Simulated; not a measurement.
PbO sheet (Pmn2_1):

```
CELL_PARAMETERS angstrom
3.75375 0.00000 0.00000
0.00000 3.58244 0.00000
0.00000 0.00000 17.74000
ATOMIC_POSITIONS crystal
Pb 0.94835 0.00000 0.57709
Pb 0.44835 0.50000 0.42291
O 0.32794 0.50000 0.54690
O 0.82794 0.00000 0.45310
```

Problem. How large are the leading components of χ(2) far below the gap, by density functional theory with PBE, without spin-orbit coupling?

Solution. By program:

```
component  unnamed, PBE, with local fields (nm·pm/V)
      xxx                                      25.6
      xyy                                       4.5
      xzz                                       0.4
```

Sizes are given without sign. The space group Pmn2_1 has no centre of inversion. A semilocal gap that is too small makes χ(2) too large.

Note: cells built here by substitution need not match a known phase.

Run times and hardware (PBE, PbO, 4 atoms, cutoff 420 eV), all on 4 threads of AMD EPYC 7R43 (Zen 3), shared host:

| run | k-mesh | wall time |
| --- | --- | --- |
| cell relaxation | 6×8×1 | 47 s |
| SCF and bands | 7×8×1 | 5.5 s |
| dielectric response | 7×8×1 | 10 min |

[Logs are printed without paths, hosts, clocks, repeated set-up lines and the standing remarks that a program may print on its own settings, such as how far it seeks lower states.]
